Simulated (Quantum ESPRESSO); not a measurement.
# BP (F-43m): what a setting does to the phonons, part 6 of 8

Which settings are enough for the phonons of BP (F-43m)?

Quantum ESPRESSO 7.5; DFT LDA, scalar-relativistic, plane waves, PseudoDojo norm-conserving pseudopotentials.

So far. Step 41 (Zone-centre response, ecutrho 760 Ry): The highest optical mode without the LO-TO term lies at 821.4 cm⁻¹, +0.0 from the run before. The relaxed cell has a = 4.487 Å (conventional setting).

### Step 42. Self-consistent run for the response, ecutrho 912 Ry

scf.in reads:

```
&CONTROL
  calculation = 'scf'
  prefix      = 'x'
  outdir      = './tmp'
  pseudo_dir  = './pseudo'
  tprnfor     = .true.
  tstress     = .true.
/
&SYSTEM
  ibrav       = 2
  celldm(1)   = 8.47884898
  nat         = 2
  ntyp        = 2
  ecutwfc     = 76.0
  ecutrho     = 912.0
  occupations = 'fixed'
  nbnd        = 6
/
&ELECTRONS
  conv_thr         = 1.0d-12
  mixing_beta      = 0.7
  electron_maxstep = 100
/
ATOMIC_SPECIES
 B      10.8100  B.upf
 P      30.9738  P.upf
ATOMIC_POSITIONS crystal
 B      0.000000000   0.000000000   0.000000000
 P      0.250000000   0.250000000   0.250000000
K_POINTS automatic
 12 12 12 0 0 0
```

Run with:

```bash
$ OMP_NUM_THREADS=1 mpirun -n 4 pw.x -nk 4 -in scf.in > scf.out
```

What it wrote:

```text
[banners, grids, parts of the stress and lines that vanish by symmetry left out]
[banner, memory and clock lines left out]
Program PWSCF v.7.5

[...]
kinetic-energy cutoff     =      76.0000  Ry
     charge density cutoff     =     912.0000  Ry
     scf convergence threshold =      1.0E-12
[...]
Exchange-correlation= SLA  PW   NOGX NOGC
                           (   1   4   0   0   0   0   0)
[...]
24 Sym. Ops. (no inversion) found
[...]
number of k points=    72
[...]
c_bands:  1 eigenvalues not converged
[...]
End of self-consistent calculation
[...]
highest occupied, lowest unoccupied level (ev):     9.4860   10.6430
!    total energy              =     -19.89209604 Ry
[...]
convergence has been achieved in  10 iterations
[...]
atom    1 type  1   force =     0.00000000    0.00000000    0.00000000
     atom    2 type  2   force =     0.00000000    0.00000000    0.00000000
     Total force =     0.000000     Total SCF correction =     0.000000
[...]
total   stress  (Ry/bohr**3)                   (kbar)     P=       -0.14
[...]
XML data file, charge density, pseudopotentials, collected wavefunctions
```

Elapsed: 9.8 s, on 4 MPI ranks of Arm Neoverse N1, shared host.

### Step 43. Linear response at Γ, ecutrho 912 Ry

It starts from a fresh copy of the ground state of step 42.

ph.in reads:

```
phonons
&INPUTPH
  prefix = 'x'
  outdir = './tmp'
  fildyn = 's.dyn'
  tr2_ph = 1.0d-18
  epsil  = .true.
/
0.000000000000 0.000000000000 0.000000000000
```

Run with:

```bash
$ OMP_NUM_THREADS=1 mpirun -n 4 ph.x -nk 4 -in ph.in > ph.out
```

What it wrote:

```text
[banners, grids, parts of the stress and lines that vanish by symmetry left out]
[banner, memory and clock lines left out]
Program PHONON v.7.5

[...]
Exchange-correlation= PW
                           (   1   4   0   0   0   0   0)
[...]
kinetic-energy cut-off    =      76.0000  Ry
     charge density cut-off    =     912.0000  Ry
     convergence threshold     =      1.0E-18
[...]
Exchange-correlation= PW
                           (   1   4   0   0   0   0   0)
[...]
q = (   0.0000000   0.0000000   0.0000000 )
     25 Sym.Ops. (with q -> -q+G )
     G cutoff = 1660.7677  (  70913 G-vectors)     FFT grid: ( 60, 60, 60)
     G cutoff =  553.5892  (  13635 G-vectors)  smooth grid: ( 36, 36, 36)
     number of k points=    72
[...]
Mode symmetry, T_d (-43m)  point group:
[...]
Dielectric constant
[...]
End of electric fields calculation
          Dielectric constant in cartesian axis
[...]
Ey  (       -0.00000       -0.64571       -0.00000 )
      Ez  (       -0.00000       -0.00000       -0.64571 )
           atom    2  P     Mean Z*:        0.64207
      Ex  (        0.64207       -0.00000        0.00000 )
      Ey  (        0.00000        0.64207        0.00000 )
      Ez  (        0.00000        0.00000        0.64207 )
          Effective charges Sum: Mean:       -0.00364
[...]
Effective charges (d Force / dE) in cartesian axis with asr applied:
           atom    1  B     Mean Z*:       -0.64389
[...]
atom    2  P     Mean Z*:        0.64389
[...]
q = (    0.000000000   0.000000000   0.000000000 )
[...]
freq (    1) =      -0.015623 [THz] =      -0.521124 [cm-1]
     freq (    2) =      -0.015623 [THz] =      -0.521124 [cm-1]
     freq (    3) =      -0.015623 [THz] =      -0.521124 [cm-1]
     freq (    4) =      24.623570 [THz] =     821.353898 [cm-1]
     freq (    5) =      24.623570 [THz] =     821.353898 [cm-1]
     freq (    6) =      24.623570 [THz] =     821.353898 [cm-1]
[...]
Mode symmetry, T_d (-43m)  point group:
     freq (   1-   3) =         -0.5  [cm-1]   --> T_2  G_15 P_4   I+R
     freq (   4-   6) =        821.4  [cm-1]   --> T_2  G_15 P_4   I+R
```

It took 2.1 min on 4 MPI ranks.

The highest optical mode without the LO-TO term lies at 821.4 cm⁻¹, +0.0 from the run before.

### Step 44. The series together: ecutrho/ecutwfc

No sum rule. Series, by row:

```csv
ecutrho/ecutwfc,mode 1 (cm⁻¹),mode 2 (cm⁻¹),mode 3 (cm⁻¹),mode 4 (cm⁻¹),mode 5 (cm⁻¹),mode 6 (cm⁻¹),mean ε∞,pressure (GPa),CPU time (s)
4,-0.52,-0.52,-0.52,821.4,821.4,821.4,9.159,-0.01,454
6,-0.52,-0.52,-0.52,821.4,821.4,821.4,9.159,-0.01,474.5
8,-0.52,-0.52,-0.52,821.4,821.4,821.4,9.159,-0.01,495.9
10,-0.52,-0.52,-0.52,821.4,821.4,821.4,9.159,-0.01,527.6
12,-0.52,-0.52,-0.52,821.4,821.4,821.4,9.159,-0.01,528.7
```

Shifts of the modes along the series. The frequency less that of the tightest run, optical mode 1 stays at 0 cm⁻¹ for ecutrho/ecutwfc from 4 to 12.

The optical modes lie up to 0.0 cm⁻¹ from the reference run of the series, and 0.00 cm⁻¹ in the run next to it. These are the frequencies of ph.x before the sum rule.

### Step 45. Self-consistent run for the response, conv_thr 0.0001 Ry

Edit scf.in of step 42 so:

```diff
@@ -14,3 +14,2 @@
   ecutwfc     = 76.0
-  ecutrho     = 912.0
   occupations = 'fixed'
@@ -19,3 +18,3 @@
 &ELECTRONS
-  conv_thr         = 1.0d-12
+  conv_thr         = 1.0d-04
   mixing_beta      = 0.7
```

Run with:

```bash
$ OMP_NUM_THREADS=1 mpirun -n 4 pw.x -nk 4 -in scf.in > scf.out
```

What it wrote:

```text
[banners, grids, parts of the stress and lines that vanish by symmetry left out]
[banner, memory and clock lines left out]
Program PWSCF v.7.5

[...]
kinetic-energy cutoff     =      76.0000  Ry
     charge density cutoff     =     304.0000  Ry
     scf convergence threshold =      1.0E-04
[...]
Exchange-correlation= SLA  PW   NOGX NOGC
                           (   1   4   0   0   0   0   0)
[...]
24 Sym. Ops. (no inversion) found
[...]
number of k points=    72
[...]
c_bands:  1 eigenvalues not converged
[...]
End of self-consistent calculation
[...]
highest occupied, lowest unoccupied level (ev):     9.4897   10.6433
!    total energy              =     -19.89209406 Ry
[...]
convergence has been achieved in   5 iterations
[...]
atom    1 type  1   force =    -0.00000000    0.00000000    0.00000000
     atom    2 type  2   force =     0.00000000   -0.00000000   -0.00000000
     Total force =     0.000000     Total SCF correction =     0.000000
[...]
total   stress  (Ry/bohr**3)                   (kbar)     P=        0.50
[...]
XML data file, charge density, pseudopotentials, collected wavefunctions
```

It took 5.9 s on 4 MPI ranks.

### Step 46. Zone-centre response, conv_thr 0.0001 Ry

A loose ground state leaves noise in the wavefunctions that the response inherits.

It starts from a fresh copy of the ground state of step 45.

ph.in is that of step 43.

Run with:

```bash
$ OMP_NUM_THREADS=1 mpirun -n 4 ph.x -nk 4 -in ph.in > ph.out
```

What it wrote:

```text
[banners, grids, parts of the stress and lines that vanish by symmetry left out]
[banner, memory and clock lines left out]
Program PHONON v.7.5

[...]
Exchange-correlation= PW
                           (   1   4   0   0   0   0   0)
[...]
kinetic-energy cut-off    =      76.0000  Ry
     charge density cut-off    =     304.0000  Ry
     convergence threshold     =      1.0E-18
[...]
Exchange-correlation= PW
                           (   1   4   0   0   0   0   0)
[...]
q = (   0.0000000   0.0000000   0.0000000 )
     25 Sym.Ops. (with q -> -q+G )
     G cutoff =  553.5892  (  13635 G-vectors)     FFT grid: ( 36, 36, 36)
     number of k points=    72
[...]
Mode symmetry, T_d (-43m)  point group:
[...]
Dielectric constant
[...]
End of electric fields calculation
          Dielectric constant in cartesian axis
          (       9.169495137       0.000000000      -0.000000000 )
[...]
Ey  (       -0.00000       -0.64303       -0.00000 )
      Ez  (       -0.00000       -0.00000       -0.64303 )
           atom    2  P     Mean Z*:        0.63456
      Ex  (        0.63456        0.00000        0.00000 )
      Ey  (        0.00000        0.63456       -0.00000 )
      Ez  (        0.00000       -0.00000        0.63456 )
          Effective charges Sum: Mean:       -0.00847
[...]
Effective charges (d Force / dE) in cartesian axis with asr applied:
           atom    1  B     Mean Z*:       -0.63879
[...]
atom    2  P     Mean Z*:        0.63879
[...]
q = (    0.000000000   0.000000000   0.000000000 )
[...]
freq (    1) =      -0.648513 [THz] =     -21.632069 [cm-1]
     freq (    2) =      -0.648513 [THz] =     -21.632069 [cm-1]
     freq (    3) =      -0.648513 [THz] =     -21.632069 [cm-1]
     freq (    4) =      24.583464 [THz] =     820.016109 [cm-1]
     freq (    5) =      24.583464 [THz] =     820.016109 [cm-1]
     freq (    6) =      24.583464 [THz] =     820.016109 [cm-1]
[...]
Mode symmetry, T_d (-43m)  point group:
     freq (   1-   3) =        -21.6  [cm-1]   --> T_2  G_15 P_4   I+R
     freq (   4-   6) =        820.0  [cm-1]   --> T_2  G_15 P_4   I+R
```

It took 1.9 min on 4 MPI ranks.

### Step 47. Ground state, conv_thr 1e-06 Ry

Edit scf.in of step 45 so:

```diff
@@ -18,3 +18,3 @@
 &ELECTRONS
-  conv_thr         = 1.0d-04
+  conv_thr         = 1.0d-06
   mixing_beta      = 0.7
```

Run with:

```bash
$ OMP_NUM_THREADS=1 mpirun -n 4 pw.x -nk 4 -in scf.in > scf.out
```

What it wrote:

```text
[banners, grids, parts of the stress and lines that vanish by symmetry left out]
[banner, memory and clock lines left out]
Program PWSCF v.7.5

[...]
kinetic-energy cutoff     =      76.0000  Ry
     charge density cutoff     =     304.0000  Ry
     scf convergence threshold =      1.0E-06
[...]
Exchange-correlation= SLA  PW   NOGX NOGC
                           (   1   4   0   0   0   0   0)
[...]
24 Sym. Ops. (no inversion) found
[...]
number of k points=    72
[...]
c_bands:  1 eigenvalues not converged
[...]
End of self-consistent calculation
[...]
highest occupied, lowest unoccupied level (ev):     9.4856   10.6428
!    total energy              =     -19.89209596 Ry
[...]
convergence has been achieved in   6 iterations
[...]
atom    1 type  1   force =    -0.00000000    0.00000000   -0.00000000
     atom    2 type  2   force =    -0.00000000   -0.00000000    0.00000000
     Total force =     0.000000     Total SCF correction =     0.000000
[...]
total   stress  (Ry/bohr**3)                   (kbar)     P=        0.05
[...]
XML data file, charge density, pseudopotentials, collected wavefunctions
```

It took 6.5 s on 4 MPI ranks; 24 s of CPU time.

### Step 48. Zone-centre response, conv_thr 1e-06 Ry

It starts from a fresh copy of the ground state of step 47.

ph.in is that of step 46.

Run with:

```bash
$ OMP_NUM_THREADS=1 mpirun -n 4 ph.x -nk 4 -in ph.in > ph.out
```

What it wrote:

```text
[banners, grids, parts of the stress and lines that vanish by symmetry left out]
[banner, memory and clock lines left out]
Program PHONON v.7.5

[...]
Exchange-correlation= PW
                           (   1   4   0   0   0   0   0)
[...]
kinetic-energy cut-off    =      76.0000  Ry
     charge density cut-off    =     304.0000  Ry
     convergence threshold     =      1.0E-18
[...]
Exchange-correlation= PW
                           (   1   4   0   0   0   0   0)
[...]
q = (   0.0000000   0.0000000   0.0000000 )
     25 Sym.Ops. (with q -> -q+G )
     G cutoff =  553.5892  (  13635 G-vectors)     FFT grid: ( 36, 36, 36)
     number of k points=    72
[...]
Mode symmetry, T_d (-43m)  point group:
[...]
Dielectric constant
[...]
End of electric fields calculation
          Dielectric constant in cartesian axis
          (       9.157921691       0.000000000       0.000000000 )
[...]
Ey  (       -0.00000       -0.64520        0.00000 )
      Ez  (        0.00000        0.00000       -0.64520 )
           atom    2  P     Mean Z*:        0.64221
      Ex  (        0.64221       -0.00000       -0.00000 )
      Ey  (       -0.00000        0.64221        0.00000 )
      Ez  (       -0.00000        0.00000        0.64221 )
          Effective charges Sum: Mean:       -0.00300
[...]
Effective charges (d Force / dE) in cartesian axis with asr applied:
           atom    1  B     Mean Z*:       -0.64371
[...]
atom    2  P     Mean Z*:        0.64371
[...]
q = (    0.000000000   0.000000000   0.000000000 )
[...]
freq (    1) =       0.098884 [THz] =       3.298407 [cm-1]
     freq (    2) =       0.098884 [THz] =       3.298407 [cm-1]
     freq (    3) =       0.098884 [THz] =       3.298407 [cm-1]
     freq (    4) =      24.621608 [THz] =     821.288435 [cm-1]
     freq (    5) =      24.621608 [THz] =     821.288435 [cm-1]
     freq (    6) =      24.621608 [THz] =     821.288435 [cm-1]
[...]
Mode symmetry, T_d (-43m)  point group:
     freq (   1-   3) =          3.3  [cm-1]   --> T_2  G_15 P_4   I+R
     freq (   4-   6) =        821.3  [cm-1]   --> T_2  G_15 P_4   I+R
```

The job ended after 1.9 min (4 MPI ranks; 7.2 min of CPU time).

### Step 49. Ground state, conv_thr 1e-08 Ry

Edit scf.in of step 47 so:

```diff
@@ -18,3 +18,3 @@
 &ELECTRONS
-  conv_thr         = 1.0d-06
+  conv_thr         = 1.0d-08
   mixing_beta      = 0.7
```

Run with:

```bash
$ OMP_NUM_THREADS=1 mpirun -n 4 pw.x -nk 4 -in scf.in > scf.out
```

What it wrote:

```text
[banners, grids, parts of the stress and lines that vanish by symmetry left out]
[banner, memory and clock lines left out]
Program PWSCF v.7.5

[...]
kinetic-energy cutoff     =      76.0000  Ry
     charge density cutoff     =     304.0000  Ry
     scf convergence threshold =      1.0E-08
[...]
Exchange-correlation= SLA  PW   NOGX NOGC
                           (   1   4   0   0   0   0   0)
[...]
24 Sym. Ops. (no inversion) found
[...]
number of k points=    72
[...]
c_bands:  1 eigenvalues not converged
[...]
End of self-consistent calculation
[...]
highest occupied, lowest unoccupied level (ev):     9.4859   10.6429
!    total energy              =     -19.89209604 Ry
[...]
convergence has been achieved in   7 iterations
[...]
atom    1 type  1   force =     0.00000000   -0.00000000   -0.00000000
     atom    2 type  2   force =    -0.00000000    0.00000000    0.00000000
     Total force =     0.000000     Total SCF correction =     0.000000
[...]
total   stress  (Ry/bohr**3)                   (kbar)     P=       -0.14
[...]
XML data file, charge density, pseudopotentials, collected wavefunctions
```

Elapsed: 7.1 s, on 4 MPI ranks.

### Step 50. Linear response at Γ, conv_thr 1e-08 Ry

It starts from a fresh copy of the ground state of step 49.

ph.in is that of step 48.

Run with:

```bash
$ OMP_NUM_THREADS=1 mpirun -n 4 ph.x -nk 4 -in ph.in > ph.out
```

What it wrote:

```text
[banners, grids, parts of the stress and lines that vanish by symmetry left out]
[banner, memory and clock lines left out]
Program PHONON v.7.5

[...]
Exchange-correlation= PW
                           (   1   4   0   0   0   0   0)
[...]
kinetic-energy cut-off    =      76.0000  Ry
     charge density cut-off    =     304.0000  Ry
     convergence threshold     =      1.0E-18
[...]
Exchange-correlation= PW
                           (   1   4   0   0   0   0   0)
[...]
q = (   0.0000000   0.0000000   0.0000000 )
     25 Sym.Ops. (with q -> -q+G )
     G cutoff =  553.5892  (  13635 G-vectors)     FFT grid: ( 36, 36, 36)
     number of k points=    72
[...]
Mode symmetry, T_d (-43m)  point group:
[...]
Dielectric constant
[...]
End of electric fields calculation
          Dielectric constant in cartesian axis
          (       9.159146076       0.000000000       0.000000000 )
[...]
Ey  (        0.00000       -0.64576        0.00000 )
      Ez  (        0.00000        0.00000       -0.64576 )
           atom    2  P     Mean Z*:        0.64219
      Ex  (        0.64219        0.00000        0.00000 )
      Ey  (        0.00000        0.64219       -0.00000 )
      Ez  (        0.00000        0.00000        0.64219 )
          Effective charges Sum: Mean:       -0.00357
[...]
Effective charges (d Force / dE) in cartesian axis with asr applied:
           atom    1  B     Mean Z*:       -0.64397
[...]
atom    2  P     Mean Z*:        0.64397
[...]
q = (    0.000000000   0.000000000   0.000000000 )
[...]
freq (    1) =       0.101056 [THz] =       3.370855 [cm-1]
     freq (    2) =       0.101056 [THz] =       3.370855 [cm-1]
     freq (    3) =       0.101056 [THz] =       3.370855 [cm-1]
     freq (    4) =      24.624538 [THz] =     821.386164 [cm-1]
     freq (    5) =      24.624538 [THz] =     821.386164 [cm-1]
     freq (    6) =      24.624538 [THz] =     821.386164 [cm-1]
[...]
Mode symmetry, T_d (-43m)  point group:
     freq (   1-   3) =          3.4  [cm-1]   --> T_2  G_15 P_4   I+R
     freq (   4-   6) =        821.4  [cm-1]   --> T_2  G_15 P_4   I+R
```

Elapsed: 1.9 min, on 4 MPI ranks.

### Step 51. Self-consistent run for the response, conv_thr 1e-10 Ry

Edit scf.in of step 49 so:

```diff
@@ -18,3 +18,3 @@
 &ELECTRONS
-  conv_thr         = 1.0d-08
+  conv_thr         = 1.0d-10
   mixing_beta      = 0.7
```

Run with:

```bash
$ OMP_NUM_THREADS=1 mpirun -n 4 pw.x -nk 4 -in scf.in > scf.out
```

What it wrote:

```text
[banners, grids, parts of the stress and lines that vanish by symmetry left out]
[banner, memory and clock lines left out]
Program PWSCF v.7.5

[...]
kinetic-energy cutoff     =      76.0000  Ry
     charge density cutoff     =     304.0000  Ry
     scf convergence threshold =      1.0E-10
[...]
Exchange-correlation= SLA  PW   NOGX NOGC
                           (   1   4   0   0   0   0   0)
[...]
24 Sym. Ops. (no inversion) found
[...]
number of k points=    72
[...]
c_bands:  1 eigenvalues not converged
[...]
End of self-consistent calculation
[...]
highest occupied, lowest unoccupied level (ev):     9.4860   10.6430
!    total energy              =     -19.89209604 Ry
[...]
convergence has been achieved in   9 iterations
[...]
atom    1 type  1   force =     0.00000000   -0.00000000    0.00000000
     atom    2 type  2   force =     0.00000000    0.00000000    0.00000000
     Total force =     0.000000     Total SCF correction =     0.000000
[...]
total   stress  (Ry/bohr**3)                   (kbar)     P=       -0.14
[...]
XML data file, charge density, pseudopotentials, collected wavefunctions
```

Elapsed: 8.9 s, on 4 MPI ranks.

### Step 52. Linear response at Γ, conv_thr 1e-10 Ry

It starts from a fresh copy of the ground state of step 51.

ph.in is that of step 50.

Run with:

```bash
$ OMP_NUM_THREADS=1 mpirun -n 4 ph.x -nk 4 -in ph.in > ph.out
```

What it wrote:

```text
[banners, grids, parts of the stress and lines that vanish by symmetry left out]
[banner, memory and clock lines left out]
Program PHONON v.7.5

[...]
Exchange-correlation= PW
                           (   1   4   0   0   0   0   0)
[...]
kinetic-energy cut-off    =      76.0000  Ry
     charge density cut-off    =     304.0000  Ry
     convergence threshold     =      1.0E-18
[...]
Exchange-correlation= PW
                           (   1   4   0   0   0   0   0)
[...]
q = (   0.0000000   0.0000000   0.0000000 )
     25 Sym.Ops. (with q -> -q+G )
     G cutoff =  553.5892  (  13635 G-vectors)     FFT grid: ( 36, 36, 36)
     number of k points=    72
[...]
Mode symmetry, T_d (-43m)  point group:
[...]
Dielectric constant
[...]
End of electric fields calculation
          Dielectric constant in cartesian axis
          (       9.159336426      -0.000000000      -0.000000000 )
[...]
Ey  (        0.00000       -0.64570       -0.00000 )
      Ez  (       -0.00000       -0.00000       -0.64570 )
           atom    2  P     Mean Z*:        0.64206
      Ex  (        0.64206       -0.00000        0.00000 )
      Ey  (       -0.00000        0.64206       -0.00000 )
      Ez  (        0.00000       -0.00000        0.64206 )
          Effective charges Sum: Mean:       -0.00364
[...]
Effective charges (d Force / dE) in cartesian axis with asr applied:
           atom    1  B     Mean Z*:       -0.64388
[...]
atom    2  P     Mean Z*:        0.64388
[...]
q = (    0.000000000   0.000000000   0.000000000 )
[...]
freq (    1) =      -0.031825 [THz] =      -1.061582 [cm-1]
     freq (    2) =      -0.031825 [THz] =      -1.061582 [cm-1]
     freq (    3) =      -0.031825 [THz] =      -1.061582 [cm-1]
     freq (    4) =      24.623497 [THz] =     821.351436 [cm-1]
     freq (    5) =      24.623497 [THz] =     821.351436 [cm-1]
     freq (    6) =      24.623497 [THz] =     821.351436 [cm-1]
[...]
Mode symmetry, T_d (-43m)  point group:
     freq (   1-   3) =         -1.1  [cm-1]   --> T_2  G_15 P_4   I+R
     freq (   4-   6) =        821.4  [cm-1]   --> T_2  G_15 P_4   I+R
```

Wall time 1.8 min (4 MPI ranks); 7.2 min of CPU time.

The highest optical mode without the LO-TO term lies at 821.4 cm⁻¹, -0.0 from the run before; 21 response iterations.

(Continued in part 7 of 8.)

[Host names and launcher messages were left out of these logs when they were recorded.]

[Logs are printed without paths, hosts, clocks, repeated set-up lines and the standing remarks that a program may print on its own settings, such as how far it seeks lower states.]

[Hosts, paths, dates, database ids (printed as entryN), source tags and the programs' standing remarks are cut or masked in the printed files.]
